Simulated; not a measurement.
# Y (P6_3/mmc): ballistic conductance, part 2 of 3

Aim: how many channels does Y (P6_3/mmc) offer at the Fermi level, and how does that depend on direction?

unnamed code; plane-wave DFT, PBE, PAW files; ballistic transport by layer matching (Landauer), zero bias.

So far, lead conductance per cell (G₀): step 3 (current along the normal of (001)) 1.41.

## (4) Current along the normal of (100)

The cell is set up so that its first two vectors span the (100) plane. A perfect crystal passes every channel, so the count of right-moving states at the Fermi level is the result.

System of this step: Y. The structure is hexagonal, space group P6_3/mmc (No. 194). The conventional cell has a = 3.651 Å, b = 3.651 Å, c = 5.747 Å, α = 90.00°, β = 90.00°, γ = 120.00°. Y has 12 Y at 3.56 to 3.65 Å nearest. built on the (1 0 0) plane.

Contents of input.yaml:

```yaml
crystal:
  lattice:
    - [3.6515, 0.0, 0.0]
    - [0.0, 5.7474, 0.0]
    - [0.0, 0.0, 6.3245835238]
  atoms:
    - { symbol: "Y", position: [0.5, 0.75, 0.1666666667] }
    - { symbol: "Y", position: [0.0, 0.25, 0.3333333333] }
    - { symbol: "Y", position: [0.0, 0.75, 0.6666666667] }
    - { symbol: "Y", position: [0.5, 0.25, 0.8333333333] }
hamiltonian:
  xc: pbe
scf:
  occupations: { method: fermi_dirac, width: 0.1 }
kpoints:
  mp_grid: { grid: [11, 7, 7] }
output:
  transmission:
    leads: [[0, 0]]
    kmesh: [20, 14]
    e_range: [-0.27, 0.27]
    de: 0.036
```

Launch:

```console
dft run input.yaml --threads 8 --pin off --max-ram 14336MiB --backend cpu --events-out ev --progress --plain --runs-dir out
```

Numbers of over 12 decimals in the logs are rounded to 6 here.

Log:

```text
[...]
Crystal: 4 atoms, lattice volume = 132.732 Å³
Basis set: ecut = 420 eV, 2603 PW (Γ)
Bands: 27, of which v1, the nominal top of the filled ones, is band 22 counted from 1 (21 counted from 0)
Symmetry: 16 space group operations
[...]
k-points: 96 of 539
[...]
SCF iter   1: F=—  HF=-15394.796893 eV  |F-HF|=—  |Δ(HF+E_count)|=         —  Δρ=1.57e-3  dr2=2.22e-3  ethr=1.77e-3  ⟨swp⟩=5.0  Hψ=10514  notcnv=0
[...]
SCF iter   6: F=-15394.797236 eV  HF=-15394.797236 eV  |F-HF|=2.91e-10  |Δ(HF+E_count)|=   8.14e-9  Δρ=9.30e-7  dr2=9.69e-10  ethr=1.42e-10  ⟨swp⟩=1.1  Hψ=7910  notcnv=0
SCF 1 converged in 6 iterations: F = -15394.797236 eV  dr2 = 9.69e-10
[...]
transmission: 90 of 880 steps passed
transmission: 180 of 880 steps passed
[...]
transmission: 880 of 880 steps passed
SCF converged after 6 iterations
Free energy (F): -15394.797236 eV
[...]
Internal energy: -15394.548436 eV  (E = F + TS)
E sigma→0 (E₀):  -15394.672836 eV
Entropy (-TS):   -0.248801 eV (-62.200 meV/atom)
Fermi energy:    9.219348 eV
[...]
--- Band table (eV; the first three rows and the last of 96) ---
  k-point 0: bands = [... 18 lower, 7.5704, 8.0598, 8.4174, 9.1074, 10.0482, 10.5859, 10.7020, 10.9695, ... 1 higher]
  k-point 1: bands = [... 18 lower, 7.4880, 8.1900, 8.4810, 9.1603, 9.9405, 10.6284, 10.6842, 10.7473, ... 1 higher]
  k-point 2: bands = [... 18 lower, 7.7696, 8.3672, 8.6657, 9.2867, 9.6611, 10.2319, 10.7546, 10.8626, ... 1 higher]
  k-point 95: bands = [... 18 lower, 7.7056, 7.7607, 9.1815, 9.2075, 9.3333, 9.3343, 10.4326, 10.5288, ... 1 higher]
--- Transmission ---
  basis      : 187 plane waves across, 10 finite elements along
  points     : 88, standing for a mesh of 20 x 14
[...]
crystal 0  : Y4, at the sites [0, 0], period 6.3246 Å: whole cells are its period
[...]
filled         : 4.4 meV under the level at which it is neutral
    channels       : 1.557143e0 a spin
[...]
slowest decay  : 0.0136 /Å at (0.4500, 0.3571)
```

Elapsed: 8.3 min, on 8 threads of Arm Neoverse N1, shared host; peak memory 0.95 GiB; 41 min of CPU time.

This step gave:

```
free energy                                : -15394.7972 eV
energy at zero smearing                    : -15394.6728 eV
cell area                                  : 20.99 Å²
ballistic conductance of the lead          : 5.57e14 S/m²
estimated errors of the lead's conductance : 0, 9.6, 0.2 % (band edges, k-mesh, distance from neutral)
lead conductance per cell                  : 1.507 G₀
```

Per spin. Open channels, zone mean, lead against energy, zero at the Fermi level:

| energy (eV) | open channels, zone mean, lead |
| --- | --- |
| -0.270 | 1.15 |
| -0.234 | 1.25 |
| -0.198 | 1.25 |
| -0.162 | 1.55 |
| -0.126 | 1.50 |
| -0.090 | 1.5 |
| -0.054 | 1.41 |
| -0.018 | 1.51 |
| 0.018 | 1.56 |
| 0.054 | 1.56 |
| 0.090 | 1.59 |
| 0.126 | 1.57 |
| 0.162 | 1.64 |
| 0.198 | 1.53 |
| 0.234 | 1.41 |
| 0.270 | 1.26 |

Open channels over k1 and k2. At -0.0180 eV from the Fermi level (the log's summary may quote the solved energy on the other side of it).

Values, 14 rows by 16 columns, each cell a mean:
```
2.20 3.00 3.60 2.40 1.60 0.00 0.00 1.60 1.20 1.20 0.00 0.00 2.00 2.80 3.40 3.00
0.20 1.00 1.00 1.80 1.80 1.00 1.00 1.00 1.00 1.00 1.00 1.00 2.00 1.60 1.00 1.00
2.20 2.20 1.00 1.00 3.20 3.20 2.00 2.00 2.00 2.00 2.00 3.60 2.60 1.00 1.00 2.60
0.40 2.00 1.40 1.00 1.20 2.00 2.00 2.00 2.00 2.00 2.00 2.00 1.00 1.00 1.60 2.00
0.00 0.80 1.40 1.00 1.20 2.00 2.00 2.00 2.00 2.00 2.00 2.00 1.00 1.00 1.60 0.40
0.00 0.80 1.40 1.00 2.00 2.00 2.00 2.00 2.00 2.00 2.00 2.00 1.80 1.00 1.60 0.40
0.00 0.80 1.40 1.00 2.00 2.00 2.00 2.00 2.00 2.00 2.00 2.00 1.80 1.00 1.60 0.40
0.00 0.80 1.40 1.00 2.00 2.00 2.00 2.00 2.00 2.00 2.00 2.00 1.80 1.00 1.60 0.40
0.00 0.80 1.40 1.00 1.20 2.00 2.00 2.00 2.00 2.00 2.00 2.00 1.00 1.00 1.60 0.40
0.40 2.00 1.40 1.00 1.20 2.00 2.00 2.00 2.00 2.00 2.00 2.00 1.00 1.00 1.60 2.00
2.20 2.20 1.00 1.00 3.20 3.20 2.00 2.00 2.00 2.00 2.00 3.60 2.60 1.00 1.00 2.60
0.20 1.00 1.00 1.80 1.80 1.00 1.00 1.00 1.00 1.00 1.00 1.00 2.00 1.60 1.00 1.00
2.20 3.00 3.60 2.40 1.60 0.00 0.00 1.60 1.20 1.20 0.00 0.00 2.00 2.80 3.40 3.00
0.00 0.80 2.00 2.00 0.00 0.00 0.00 0.00 0.00 0.00 0.00 0.00 0.40 2.00 2.00 0.40
```
Columns: k1 (b1) from -0.5 to 0.45; rows upwards: k2 (b2) from -0.5 to 0.429.

K parallel (0, 0); listed up to 1.5 Å⁻¹. Im kz of the slowest decaying states against energy, zero at the Fermi level:

| energy (eV) | decay 1 (Å⁻¹) | decay 2 (Å⁻¹) | decay 3 (Å⁻¹) | decay 4 (Å⁻¹) |
| --- | --- | --- | --- | --- |
| -0.270 | 0.191 | 0.214 | 0.416 | 0.619 |
| -0.234 | 0.193 | 0.193 | 0.412 | 0.614 |
| -0.198 | 0.166 | 0.194 | 0.409 | 0.609 |
| -0.162 | 0.129 | 0.195 | 0.405 | 0.603 |
| -0.126 | 0.0699 | 0.196 | 0.403 | 0.598 |
| -0.090 | 0.197 | 0.401 | 0.593 | 0.687 |
| -0.054 | 0.197 | 0.399 | 0.587 | 0.682 |
| -0.018 | 0.198 | 0.398 | 0.581 | 0.677 |
| 0.018 | 0.198 | 0.396 | 0.576 | 0.672 |
| 0.054 | 0.199 | 0.395 | 0.570 | 0.668 |
| 0.090 | 0.201 | 0.395 | 0.564 | 0.663 |
| 0.126 | 0.204 | 0.394 | 0.558 | 0.658 |
| 0.162 | 0.207 | 0.394 | 0.552 | 0.653 |
| 0.198 | 0.211 | 0.393 | 0.546 | 0.648 |
| 0.234 | 0.215 | 0.393 | 0.540 | 0.643 |
| 0.270 | 0.218 | 0.393 | 0.534 | 0.637 |

The ballistic conductance of the lead is 5.6e14 S/m², 41 % under the 9.4e14 S/m² of the last finished run.

## (5) Current along the normal of (110)

The cell is set up so that its first two vectors span the (110) plane. A perfect crystal passes every channel, so the count of right-moving states at the Fermi level is the result.

This run holds the same structure in another cell (a 3.651 → 5.747 Å, b 5.747 → 6.325 Å, c 6.325 → 3.651 Å).

Contents of input.yaml:

```yaml
crystal:
  lattice:
    - [5.7474, 0.0, 0.0]
    - [0.0, 6.3245835238, 0.0]
    - [0.0, 0.0, 3.6515]
  atoms:
    - { symbol: "Y", position: [0.25, 0.3333333333, 0.0] }
    - { symbol: "Y", position: [0.75, 0.6666666667, 0.0] }
    - { symbol: "Y", position: [0.75, 0.1666666667, 0.5] }
    - { symbol: "Y", position: [0.25, 0.8333333333, 0.5] }
hamiltonian:
  xc: pbe
scf:
  occupations: { method: fermi_dirac, width: 0.1 }
kpoints:
  mp_grid: { grid: [7, 7, 11] }
output:
  transmission:
    leads: [[0, 0]]
    kmesh: [14, 12]
    e_range: [-0.27, 0.27]
    de: 0.036
```

Log:

```text
[...]
Crystal: 4 atoms, lattice volume = 132.732 Å³
Basis set: ecut = 420 eV, 2603 PW (Γ)
Bands: 27, of which v1, the nominal top of the filled ones, is band 22 counted from 1 (21 counted from 0)
Symmetry: 16 space group operations
[...]
k-points: 96 of 539
[...]
SCF iter   1: F=—  HF=-15394.796680 eV  |F-HF|=—  |Δ(HF+E_count)|=         —  Δρ=1.57e-3  dr2=2.22e-3  ethr=1.77e-3  ⟨swp⟩=5.0  Hψ=10636  notcnv=0
[...]
SCF iter   6: F=-15394.797236 eV  HF=-15394.797236 eV  |F-HF|=2.98e-10  |Δ(HF+E_count)|=   7.23e-9  Δρ=9.09e-7  dr2=9.23e-10  ethr=1.39e-10  ⟨swp⟩=1.1  Hψ=7834  notcnv=0
SCF 1 converged in 6 iterations: F = -15394.797236 eV  dr2 = 9.23e-10
[...]
transmission: 30 of 280 steps passed
transmission: 60 of 280 steps passed
[...]
transmission: 280 of 280 steps passed
SCF converged after 6 iterations
Free energy (F): -15394.797236 eV
[...]
Internal energy: -15394.548436 eV  (E = F + TS)
E sigma→0 (E₀):  -15394.672836 eV
Entropy (-TS):   -0.248801 eV (-62.200 meV/atom)
Fermi energy:    9.219349 eV
[...]
--- Band table (eV; the first three rows and the last of 96) ---
  k-point 0: bands = [... 18 lower, 7.5704, 8.0598, 8.4174, 9.1074, 10.0482, 10.5859, 10.7020, 10.9695, ... 1 higher]
  k-point 1: bands = [... 18 lower, 7.6852, 8.1755, 8.4411, 9.0527, 9.9185, 10.5537, 10.6044, 10.6407, ... 1 higher]
  k-point 2: bands = [... 18 lower, 7.9871, 8.4613, 8.4955, 8.9112, 9.5956, 10.1269, 10.3999, 10.4647, ... 1 higher]
  k-point 95: bands = [... 18 lower, 7.7056, 7.7607, 9.1815, 9.2075, 9.3333, 9.3343, 10.4326, 10.5288, ... 1 higher]
--- Transmission ---
  basis      : 323 plane waves across, 5 finite elements along
  points     : 56, standing for a mesh of 14 x 12
[...]
crystal 0  : Y4, at the sites [0, 0], period 3.6515 Å: whole cells are its period
[...]
filled         : 4.1 meV under the level at which it is neutral
    channels       : 2.690476e0 a spin
[...]
slowest decay  : 0.0738 /Å at (0.5000, 0.1667)
```

Wall time 12 min (8 threads); peak memory 1.8 GiB; 86 min of CPU time.

This step gave:

```yaml
cell_area: 36.35 Å²
ballistic_conductance_of_the_lead: 5.56e14 S/m²
estimated_errors_of_the_lead_s_conductance: 0, 11.1, 0.2 % (band edges, k-mesh, distance from neutral)
lead_conductance_per_cell: 2.611 G₀
```

Per spin. Open channels, zone mean, lead against energy, zero at the Fermi level:

| energy (eV) | open channels, zone mean, lead |
| --- | --- |
| -0.270 | 2.08 |
| -0.234 | 2.17 |
| -0.198 | 2.15 |
| -0.162 | 2.58 |
| -0.126 | 2.67 |
| -0.090 | 2.51 |
| -0.054 | 2.54 |
| -0.018 | 2.56 |
| 0.018 | 2.69 |
| 0.054 | 2.54 |
| 0.090 | 2.61 |
| 0.126 | 2.82 |
| 0.162 | 2.87 |
| 0.198 | 2.68 |
| 0.234 | 2.48 |
| 0.270 | 2.12 |

Open channels over k1 and k2. At -0.0180 eV from the Fermi level (the log's summary may quote the solved energy on the other side of it).

Values, 12 rows by 14 columns:
```
0.00 2.00 1.00 3.00 4.00 3.00 3.00 3.00 3.00 3.00 4.00 3.00 1.00 2.00
0.00 2.00 3.00 5.00 3.00 3.00 3.00 3.00 3.00 3.00 3.00 5.00 3.00 2.00
0.00 1.00 1.00 3.00 3.00 3.00 3.00 3.00 3.00 3.00 3.00 3.00 1.00 1.00
0.00 3.00 3.00 3.00 3.00 2.00 2.00 2.00 2.00 2.00 3.00 3.00 3.00 3.00
4.00 5.00 3.00 2.00 2.00 2.00 2.00 2.00 2.00 2.00 2.00 2.00 3.00 5.00
4.00 5.00 5.00 4.00 2.00 2.00 2.00 2.00 2.00 2.00 2.00 4.00 5.00 5.00
4.00 5.00 3.00 2.00 2.00 2.00 2.00 2.00 2.00 2.00 2.00 2.00 3.00 5.00
0.00 3.00 3.00 3.00 3.00 2.00 2.00 2.00 2.00 2.00 3.00 3.00 3.00 3.00
0.00 1.00 1.00 3.00 3.00 3.00 3.00 3.00 3.00 3.00 3.00 3.00 1.00 1.00
0.00 2.00 3.00 5.00 3.00 3.00 3.00 3.00 3.00 3.00 3.00 5.00 3.00 2.00
0.00 2.00 1.00 3.00 4.00 3.00 3.00 3.00 3.00 3.00 4.00 3.00 1.00 2.00
0.00 2.00 2.00 2.00 2.00 2.00 2.00 2.00 2.00 2.00 2.00 2.00 2.00 2.00
```
Columns: k1 (b1) from -0.5 to 0.429; rows upwards: k2 (b2) from -0.5 to 0.417.

K parallel (0, 0); listed up to 1.5 Å⁻¹. Table of Im kz of the slowest decaying states by energy, zero at the Fermi level:

| energy (eV) | decay 1 (Å⁻¹) | decay 2 (Å⁻¹) | decay 3 (Å⁻¹) | decay 4 (Å⁻¹) |
| --- | --- | --- | --- | --- |
| -0.270 | 0.138 | 0.161 | 0.352 | 0.502 |
| -0.234 | 0.166 | 0.172 | 0.356 | 0.496 |
| -0.198 | 0.181 | 0.188 | 0.358 | 0.490 |
| -0.162 | 0.190 | 0.206 | 0.360 | 0.486 |
| -0.126 | 0.198 | 0.221 | 0.361 | 0.482 |
| -0.090 | 0.0965 | 0.205 | 0.233 | 0.362 |
| -0.054 | 0.155 | 0.212 | 0.242 | 0.362 |
| -0.018 | 0.195 | 0.218 | 0.250 | 0.361 |
| 0.018 | 0.224 | 0.227 | 0.257 | 0.360 |
| 0.054 | 0.230 | 0.253 | 0.262 | 0.359 |
| 0.090 | 0.235 | 0.267 | 0.276 | 0.357 |
| 0.126 | 0.240 | 0.270 | 0.297 | 0.354 |
| 0.162 | 0.244 | 0.273 | 0.315 | 0.352 |
| 0.198 | 0.249 | 0.275 | 0.332 | 0.349 |
| 0.234 | 0.253 | 0.276 | 0.345 | 0.347 |
| 0.270 | 0.257 | 0.277 | 0.341 | 0.361 |

The ballistic conductance of the lead is 5.6e14 S/m², 0.0018 % under the 5.6e14 S/m² of the last finished run, within the error estimates, leads' steps apart, of 9.6 and 11 %.

## (6) Figures of merit

This step: plane-wave DFT, PBE, PAW files; ballistic transport by layer matching (Landauer), zero bias; Drude sums at 300 K from the states by energy.

Numbers from this step:

```yaml
neutral_level: 0.004118 eV from the run's Fermi level
dos_at_the_fermi_level: 3.984 states/eV a cell
dos_at_the_fermi_level_per_atom: 1.992 states/eV an atom
plasma_energies: 3.234, 3.234, 4.824 eV
r_m_s_fermi_speed: 306430 m/s
resistivity_x_relaxation_time_principal_values: 2.10e-21, 4.68e-21, 4.68e-21 Ω m s
resistivity_x_relaxation_time: 3.32e-21 Ω m s
```

Conductivity over relaxation time, 300 K, Cartesian axes of the cell (S/(m s)):

```
213774000000000000000                   634                  -981
                  634 213774000000000000000                 -2252
                 -981                 -2252 475606000000000000000
```

Table of density of states, thermal kernel of 300 K by energy, zero at the neutral level; read off at these points:

| energy (eV) | density of states, thermal kernel of 300 K (states/eV a cell) |
| --- | --- |
| -1.50 | 1.84 |
| -1.35 | 1.82 |
| -1.20 | 1.99 |
| -1.05 | 2.23 |
| -0.95 | 2.21 |
| -0.80 | 2.39 |
| -0.70 | 3.01 |
| -0.65 | 2.86 |
| -0.50 | 2.48 |
| -0.35 | 2.92 |
| -0.20 | 3.74 |
| -0.05 | 3.91 |
| 0.00 | 3.98 |
| 0.05 | 4.20 |
| 0.15 | 4.59 |
| 0.20 | 4.16 |
| 0.35 | 2.03 |
| 0.50 | 1.71 |
| 0.65 | 1.64 |
| 0.80 | 1.85 |
| 0.95 | 2.95 |
| 1.05 | 4.26 |
| 1.20 | 4.71 |
| 1.35 | 4.74 |
| 1.50 | 3.96 |

Table of squared plasma energy by chemical potential, zero at the neutral level:

| chemical potential (eV) | xx = yy (eV²) | zz (eV²) |
| --- | --- | --- |
| -1.50 | 15.7 | 18.9 |
| -1.40 | 15.2 | 18.6 |
| -1.35 | 14.9 | 18.4 |
| -1.25 | 14.2 | 17.5 |
| -1.20 | 13.9 | 16.8 |
| -1.10 | 13.7 | 14.8 |
| -1.00 | 13.2 | 12.4 |
| -0.95 | 12.7 | 10.9 |
| -0.85 | 11.1 | 7.89 |
| -0.75 | 8.90 | 5.88 |
| -0.70 | 7.88 | 5.75 |
| -0.60 | 6.42 | 5.95 |
| -0.55 | 5.88 | 6.34 |
| -0.45 | 5.18 | 8.40 |
| -0.35 | 5.98 | 11.7 |
| -0.30 | 6.90 | 13.5 |
| -0.20 | 8.92 | 17.4 |
| -0.10 | 10.1 | 21.3 |
| -0.05 | 10.4 | 22.6 |
| 0.00 | 10.5 | 23.3 |
| 0.05 | 10.5 | 23.0 |
| 0.10 | 10.5 | 21.4 |
| 0.20 | 10.0 | 14.2 |
| 0.30 | 9.10 | 8.12 |
| 0.35 | 9.25 | 7.79 |
| 0.45 | 10.0 | 9.10 |
| 0.55 | 10.5 | 10.0 |
| 0.60 | 10.6 | 10.4 |
| 0.70 | 11.0 | 11.1 |
| 0.75 | 11.2 | 11.4 |
| 0.85 | 11.8 | 12.1 |
| 0.95 | 13.0 | 13.0 |
| 1.00 | 13.9 | 13.8 |
| 1.10 | 16.0 | 16.3 |
| 1.20 | 16.7 | 19.2 |
| 1.25 | 16.3 | 20.2 |
| 1.35 | 13.9 | 20.9 |
| 1.40 | 12.3 | 20.4 |
| 1.50 | 10.3 | 18.2 |

The last column is rho x lambda for a spherical Fermi surface alone. Sharvin, by row:

| run | G per area (S/m²) | 0.75 / (G per area) (Ω m²) |
| --- | --- | --- |
| hkl001 | 9.44e14 | 7.94e-16 |
| hkl100 | 5.57e14 | 1.35e-15 |
| hkl110 | 5.56e14 | 1.35e-15 |

## (7) Transmission mesh of span 20 Å

This rung of the mesh ladder takes 8×8 points.

This step: plane-wave DFT, PBE, PAW files; ballistic transport by layer matching (Landauer), zero bias.

System of this step: Y. Symmetry: P6_3/mmc, No. 194, hexagonal system. Conventional cell: a = 3.651 Å, b = 3.651 Å, c = 5.747 Å, α = 90.00°, β = 90.00°, γ = 120.00°. Nearest to Y lie 12 Y at 3.56 to 3.65 Å. built on the (0 0 1) plane.

Contents of input.yaml:

```yaml
crystal:
  lattice:
    - [3.6515, 0.0, 0.0]
    - [-1.82575, 3.1622917619, 0.0]
    - [0.0, 0.0, 5.7474]
  atoms:
    - { symbol: "Y", position: [0.6666666667, 0.3333333333, 0.25] }
    - { symbol: "Y", position: [0.3333333333, 0.6666666667, 0.75] }
hamiltonian:
  xc: pbe
scf:
  occupations: { method: fermi_dirac, width: 0.1 }
kpoints:
  mp_grid: { grid: [13, 13, 7] }
output:
  transmission: { leads: [[0, 0]], kmesh: [8, 8], e_range: [-0.27, 0.27], de: 0.036 }
```

Log:

```text
[...]
Crystal: 2 atoms, lattice volume = 66.366 Å³
Basis set: ecut = 420 eV, 1291 PW (Γ)
Bands: 15, of which v1, the nominal top of the filled ones, is band 11 counted from 1 (10 counted from 0)
Symmetry: 24 space group operations
[...]
k-points: 84 of 1183
[...]
SCF iter   1: F=—  HF=-7697.397690 eV  |F-HF|=—  |Δ(HF+E_count)|=         —  Δρ=1.59e-3  dr2=1.27e-3  ethr=1.77e-3  ⟨swp⟩=4.3  Hψ=5472  notcnv=0
[...]
SCF iter   6: F=-7697.398591 eV  HF=-7697.398591 eV  |F-HF|=4.62e-9  |Δ(HF+E_count)|=   3.84e-8  Δρ=3.83e-6  dr2=7.41e-9  ethr=1.82e-10  ⟨swp⟩=1.0  Hψ=3839  notcnv=0
SCF 1 converged in 6 iterations: F = -7697.398591 eV  dr2 = 7.41e-9
[...]
transmission: 8 of 80 steps passed
transmission: 16 of 80 steps passed
[...]
transmission: 80 of 80 steps passed
SCF converged after 6 iterations
Free energy (F): -7697.398591 eV
[...]
Internal energy: -7697.274173 eV  (E = F + TS)
E sigma→0 (E₀):  -7697.336382 eV
Entropy (-TS):   -0.124418 eV (-62.209 meV/atom)
Fermi energy:    9.219270 eV
[...]
--- Band table (eV; the first three rows and the last of 84) ---
  k-point 0: bands = [... 7 lower, -13.1591, 4.5864, 7.3863, 10.0483, 10.9695, 10.9695, 11.2373, 11.5607]
  k-point 1: bands = [... 7 lower, -13.1890, 4.7174, 7.2834, 9.9447, 10.8991, 10.8991, 11.1095, 11.4509]
  k-point 2: bands = [... 7 lower, -13.2009, 5.0938, 6.9256, 9.8465, 10.7727, 10.8172, 10.8172, 11.2108]
  k-point 83: bands = [... 7 lower, -13.2565, 8.5663, 8.5946, 9.0209, 9.1517, 9.5892, 9.7218, 11.7172]
--- Transmission ---
  basis      : 97 plane waves across, 8 finite elements along
  points     : 10, standing for a mesh of 8 x 8
[...]
crystal 0  : Y2, at the sites [0, 0], period 5.7474 Å: whole cells are its period
[...]
filled         : 6.0 meV under the level at which it is neutral
    channels       : 1.593750e0 a spin
[...]
slowest decay  : 0.1998 /Å at (0.1250, 0.0000)
```

Wall time 7.3 s (8 threads); peak memory 0.47 GiB; 38 s of CPU time.

The run finished with changed settings (output.transmission.kmesh = [8, 8]); it serves as a test.

## (8) Transmission mesh of span 40 Å

This rung of the mesh ladder takes 14×14 points.

Changes to input.yaml since step 7:

```diff
@@ -15,2 +15,6 @@
 output:
-  transmission: { leads: [[0, 0]], kmesh: [8, 8], e_range: [-0.27, 0.27], de: 0.036 }
+  transmission:
+    leads: [[0, 0]]
+    kmesh: [14, 14]
+    e_range: [-0.27, 0.27]
+    de: 0.036
```

Log:

```text
[...]
Crystal: 2 atoms, lattice volume = 66.366 Å³
Basis set: ecut = 420 eV, 1291 PW (Γ)
Bands: 15, of which v1, the nominal top of the filled ones, is band 11 counted from 1 (10 counted from 0)
Symmetry: 24 space group operations
[...]
k-points: 84 of 1183
[...]
SCF iter   1: F=—  HF=-7697.397690 eV  |F-HF|=—  |Δ(HF+E_count)|=         —  Δρ=1.59e-3  dr2=1.27e-3  ethr=1.77e-3  ⟨swp⟩=4.3  Hψ=5472  notcnv=0
[...]
SCF iter   6: F=-7697.398591 eV  HF=-7697.398591 eV  |F-HF|=4.62e-9  |Δ(HF+E_count)|=   3.84e-8  Δρ=3.83e-6  dr2=7.41e-9  ethr=1.82e-10  ⟨swp⟩=1.0  Hψ=3839  notcnv=0
SCF 1 converged in 6 iterations: F = -7697.398591 eV  dr2 = 7.41e-9
[...]
transmission: 24 of 192 steps passed
transmission: 40 of 192 steps passed
[...]
transmission: 192 of 192 steps passed
SCF converged after 6 iterations
Free energy (F): -7697.398591 eV
[...]
Internal energy: -7697.274173 eV  (E = F + TS)
E sigma→0 (E₀):  -7697.336382 eV
Entropy (-TS):   -0.124418 eV (-62.209 meV/atom)
Fermi energy:    9.219270 eV
[...]
--- Band table (eV; the first three rows and the last of 84) ---
  k-point 0: bands = [... 7 lower, -13.1591, 4.5864, 7.3863, 10.0483, 10.9695, 10.9695, 11.2373, 11.5607]
  k-point 1: bands = [... 7 lower, -13.1890, 4.7174, 7.2834, 9.9447, 10.8991, 10.8991, 11.1095, 11.4509]
  k-point 2: bands = [... 7 lower, -13.2009, 5.0938, 6.9256, 9.8465, 10.7727, 10.8172, 10.8172, 11.2108]
  k-point 83: bands = [... 7 lower, -13.2565, 8.5663, 8.5946, 9.0209, 9.1517, 9.5892, 9.7218, 11.7172]
--- Transmission ---
  basis      : 97 plane waves across, 8 finite elements along
  points     : 24, standing for a mesh of 14 x 14
[...]
crystal 0  : Y2, at the sites [0, 0], period 5.7474 Å: whole cells are its period
[...]
filled         : 5.4 meV under the level at which it is neutral
    channels       : 1.408163e0 a spin
[...]
slowest decay  : 0.0709 /Å at (0.1429, 0.0714)
```

Run time: 17 s. Hardware: 8 threads; peak memory 0.47 GiB; 86 s of CPU time.

The run finished with changed settings (output.transmission.kmesh = [14, 14]); it serves as a test.

(Continued in part 3 of 3.)

[Logs are printed without paths, hosts, clocks, repeated set-up lines and the standing remarks that a program may print on its own settings, such as how far it seeks lower states.]

[Hosts, paths, dates, database ids (printed as entryN), source tags and the programs' standing remarks are cut or masked in the printed files.]
